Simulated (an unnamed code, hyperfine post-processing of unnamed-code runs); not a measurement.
# Hyperfine shifts in Na2CoSiO4 from spin-polarised DFT, part 2 of 2

How far does Co shift the 23Na, 29Si and 17O resonances of Na2CoSiO4 at 298 K?

DFT, PBEsol+U, plane-wave PAW, default files, collinear spin, scalar-relativistic.

So far. Step 2 (The ferromagnetic state): Spin density in the bc plane at fractional x = 0.000, with atoms of Co and Si and O within 0.2 Å of it.

## Step 3: Spin flips

Above the ordering point the moments are not free: their couplings set the Weiss constant, which scales every shift. Reversing one ion measures these couplings, and shows at once how much of each shift that ion sends.

The input, input.yaml:

```yaml
crystal:
  lattice:
    - [6.300583, 0.0, 0.0]
    - [0.0, 6.1292265, 0.0]
    - [0.0, 0.0, 5.381661]
  atoms:
    - { symbol: Co, position: [0.0, 0.1424648219, 0.0059116259], spin: -2.4 }
    - { symbol: Co, position: [0.5, 0.8575351781, 0.5059116259], spin: 2.4 }
    - { symbol: Si, position: [0.0, 0.8444827852, 0.5079877738] }
    - { symbol: Si, position: [0.5, 0.1555172148, 0.0079877738] }
    - { symbol: Na, position: [0.2479488677, 0.329668706, 0.497014313] }
    - { symbol: Na, position: [0.2520511323, 0.670331294, 0.997014313] }
    - { symbol: Na, position: [0.7479488677, 0.670331294, 0.997014313] }
    - { symbol: Na, position: [0.7520511323, 0.329668706, 0.497014313] }
    - { symbol: O, position: [0.2820899905, 0.2955511113, 0.9325472507] }
    - { symbol: O, position: [0.2179100095, 0.7044488887, 0.4325472507] }
    - { symbol: O, position: [0.7820899905, 0.7044488887, 0.4325472507] }
    - { symbol: O, position: [0.7179100095, 0.2955511113, 0.9325472507] }
    - { symbol: O, position: [0.0, 0.8753451262, 0.811463222] }
    - { symbol: O, position: [0.5, 0.1246548738, 0.311463222] }
    - { symbol: O, position: [0.0, 0.0832913284, 0.3680232508] }
    - { symbol: O, position: [0.5, 0.9167086716, 0.8680232508] }
magnetization:
  spin_polarized: true
kpoints:
  mp_grid: { grid: [4, 4, 5] }
scf:
  lower_state_search: "off"
  occupations: { method: fermi_dirac, width: 0.02 }
hamiltonian:
  xc: pbesol
  hubbard: [{ species: Co, l: d, u_eff: 3.3 }]
output:
  efg:
    contact_densities: true
    quadrupole_moments_barn: { Co: 0.42, Na: 0.104, O: -0.02558 }
  forces: false
```

Run with:

```sh
$ dft run input.yaml --threads 4 --pin off --max-ram 8192MiB --backend cpu --events-out ev --progress --plain --runs-dir out
```

The log of the run:

```text
[a pick of lines, long numbers rounded; other set-up, energy and force rows are left out]
[...]
atom   1  Co V_zz =    +3.642159   η = 0.9456   by run symmetry: allowed   C_q = +36.9881 MHz
[...]
atom   2  Co V_zz =    +3.642183   η = 0.9456   by run symmetry: allowed   C_q = +36.9884 MHz
[...]
atom   3  Si V_zz =    +0.737604   η = 0.7021   by run symmetry: allowed
[...]
atom   4  Si V_zz =    +0.737733   η = 0.7015   by run symmetry: allowed
[...]
atom   5  Na V_zz =    -1.283707   η = 0.4728   by run symmetry: allowed   C_q = -3.2281 MHz
[...]
atom   6  Na V_zz =    -1.283741   η = 0.4728   by run symmetry: allowed   C_q = -3.2282 MHz
[...]
atom   7  Na V_zz =    -1.283741   η = 0.4728   by run symmetry: allowed   C_q = -3.2282 MHz
[...]
atom   8  Na V_zz =    -1.283707   η = 0.4728   by run symmetry: allowed   C_q = -3.2281 MHz
[...]
atom   9  O  V_zz =    +5.963315   η = 0.5664   by run symmetry: allowed   C_q = -3.6884 MHz
[...]
atom  10  O  V_zz =    +5.963272   η = 0.5665   by run symmetry: allowed   C_q = -3.6884 MHz
[...]
atom  11  O  V_zz =    +5.963272   η = 0.5665   by run symmetry: allowed   C_q = -3.6884 MHz
[...]
atom  12  O  V_zz =    +5.963315   η = 0.5664   by run symmetry: allowed   C_q = -3.6884 MHz
[...]
atom  13  O  V_zz =    +6.154463   η = 0.8418   by run symmetry: allowed   C_q = -3.8067 MHz
[...]
atom  14  O  V_zz =    +6.154489   η = 0.8418   by run symmetry: allowed   C_q = -3.8067 MHz
[...]
atom  15  O  V_zz =    +6.247886   η = 0.8414   by run symmetry: allowed   C_q = -3.8645 MHz
[...]
atom  16  O  V_zz =    +6.247893   η = 0.8414   by run symmetry: allowed   C_q = -3.8645 MHz
[...]
Occupation matrices written to <dir>
```

Wall time 59 s (4 threads of Arm Neoverse V1, shared host); peak memory 1.3 GiB; 3.9 min of CPU time.

The parallel state has -21827.5206 eV at zero smearing. Each flip reverses one ion with all its periodic images. It gives an energy and, by half the change of the contact field, the share of that set of ions in each shift at 298 K (ppm; atoms of one site can get unlike shares):

| atom reversed | energy (eV) | change (meV) | Na | Si | O(1) | O(2) | O(3) |
| --- | --- | --- | --- | --- | --- | --- | --- |
| Co1 | -21827.5208 | -0.2 | -196 / 93 | 2300 / 3730 | 440 / 9400 | 62 / 11700 | -89 / 10700 |

In mean-field theory Θ = ΔE (S + 1) / (6 S k_B): Θ = -1 K. Couplings between an ion and its own images are missing, and in this cell images lie no farther than 1.2 times the shortest distance between magnetic ions, so couplings that may matter are lost and this Θ is not relied on. Θ = 0 is used for the shifts.

## Step 4: Other levels of theory

Spin transfer to the ligands hangs on how far the functional delocalises the open shell, so other levels show how much the fields depend on it.

Contact fields (T) with all moments parallel; times on 4 threads of Arm Neoverse V1, shared host. Each level takes the cutoff that its files ask for.

| level | moment (μB) | time | Na | Si | O(1) | O(2) | O(3) |
| --- | --- | --- | --- | --- | --- | --- | --- |
| PBEsol +U Co 3.3 eV | 6.00 | 55 s | -0.0274 | 1.60 | 2.62 | 3.12 | 2.82 |
| r2SCAN +U Co 1 eV | 6.00 | 96 s | -0.0852 | 1.44 | 3.28 | 3.91 | 3.58 |
| PBEsol | 6.00 | 47 s | -0.0307 | 1.53 | 3.11 | 3.58 | 3.33 |

## Step 5: From fields to shifts

The shift is δ = B · g μB (S + 1) / (3 k_B (T − Θ)) with g = 2; at 298 K and Θ = 0 K one tesla gives 3757 ppm. The anisotropy is a sum over point dipoles on the Co ions, scaled alike; on atoms bound to Co, spin in their own p shell adds an anisotropy that this leaves out.

| site | nucleus | δ_iso (ppm) | reduced anisotropy (ppm) | asymmetry |
| --- | --- | --- | --- | --- |
| Na | 23Na | -103 | -305 | 0.95 |
| Si | 29Si | 6030 | 594 | 0.97 |
| O(1) | 17O | 9840 | 2210 | 0.10 |
| O(2) | 17O | 11700 | 2440 | 0.21 |
| O(3) | 17O | 10600 | 2720 | 0.29 |

The reduced anisotropy is δ_zz − δ_iso, with zz the principal value farthest from δ_iso. The Weiss constant adds its own doubt: exchange couplings from semilocal functionals with a U can miss even their sign, and a Θ lower by 100 K would lower every shift by 25 %.

## Step 6: Summary of results

- spin of Co: 1.50
- Weiss constant, mean field (rough, not used): -1 K
- 23Na contact shift at 298 K, Θ = 0 K: -103 ppm
- 29Si contact shift at 298 K, Θ = 0 K: 6030 ppm
- 17O contact shift at 298 K, Θ = 0 K: 9840, 11700, 10600 ppm

In words: At 298 K the Co moments shift 23Na on Na by -103 ppm, 29Si on Si by 6030 ppm, 17O on O(1) by 9840 ppm, 17O on O(2) by 11700 ppm and 17O on O(3) by 10600 ppm, scaled with a pure Curie law. No measured Weiss constant is at hand, and the one from single flips is too rough to scale with, so the shifts are given for a pure Curie law; each 30 K of Θ would move them by about 10 %. Over the levels shown that keep the moment, the field at Na runs from -0.0852 T (r2SCAN +U Co 1 eV) to -0.0274 T (PBEsol +U Co 3.3 eV). 2 further runs of this session (trial settings, or flips that did not finish) are not shown. The shift of Na is negative: the spin density at the nucleus is opposite to the Co moments, the mark of spin polarisation outweighing delocalisation. All this holds only well above the ordering temperature and the strongest exchange, neither of which is computed. The orbital (chemical) shift and the pseudocontact shift from g anisotropy are not included. The moment is taken as spin only; Co in this state can carry an orbital part, which raises the real effective moment. For anions bound to the magnetic ion the point-dipole anisotropy lacks the spin in their own p orbitals, and their lines are broad and relax fast. The dipole sum is for a spherical crystallite; bulk susceptibility, which broadens real lines, and quadrupolar couplings are left out.

[Logs are printed without paths, hosts, clocks, repeated set-up lines and the standing remarks that a program may print on its own settings, such as how far it seeks lower states.]

[Hosts, paths, dates, database ids (printed as entryN), source tags and the programs' standing remarks are cut or masked in the printed files.]
